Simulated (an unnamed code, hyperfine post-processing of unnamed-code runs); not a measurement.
# LiCoPO4: working out a paramagnetic 7Li shift

A spin-polarised calculation (DFT, r2SCAN, plane-wave PAW, default files (PAW set soft_2), collinear spin, scalar-relativistic; the unnamed code) with all Co moments parallel (S = 1.5 each) puts a spin density ρ↑ − ρ↓ of 0.004518 e/Å³, counted along the moments, at one Li nucleus (4 Co through links of 105° (2) and 115 to 117° (2)). Take g = 2, spin-only moments and Θ = 0 K (a pure Curie law); γ/2π of 7Li is 16.5483 MHz/T.

**Task.** Find the contact field, the hyperfine constant and the contact shift at 298 K and 250 K, supposing that the crystal is a paramagnet with these local moments at both.

1. A spin density ρ_s carries a moment density μB ρ_s, and the contact field is B_c = (2μ₀/3) μB ρ_s. For 1 e/Å³ that is 7.769 T, so B_c = 0.0351 T.

2. With H = A S·I summed over the ions, A = γB_c/(2πS) = 16.5483 × 0.0351 / 1.5 = 0.387 MHz.

3. In a field B0 the paramagnet reaches only a fraction of saturation, M/M_sat = g μB (S + 1) B0 / [3 k_B (T − Θ)]. At 298 K this is 3.7568e-03 per tesla, or 1.77 % at 4.7 T.

4. The shift is that fraction of B_c over B0, so B0 drops out: δ = 0.0351 × 3.7568e-03 × 10⁶ = 132 ppm at 298 K.

5. At 250 K it scales by (298 − Θ)/(250 − Θ) = 1.192, to 157 ppm.

6. The sign says that the spin at the nucleus is parallel to the Co moments, as where half-filled orbitals delocalise onto the site. Over this level and the 2 others of the session's ladder with the same moment and an open gap (any hybrids aside), the field runs from 0.0351 to 0.0623 T. Orbital and pseudocontact parts are not included.

The run (unnamed code, SCF and fields at the nuclei, r2SCAN, spin-polarised, LiCoPO4, 28 atoms, k-mesh 5×2×5, cutoff 500 eV) took 3.2 min on 4 threads of Intel Xeon Platinum 8375C at 2.90GHz (Ice Lake), shared host.

[Hosts, paths, dates, database ids (printed as entryN), source tags and the programs' standing remarks are cut or masked in the printed files.]
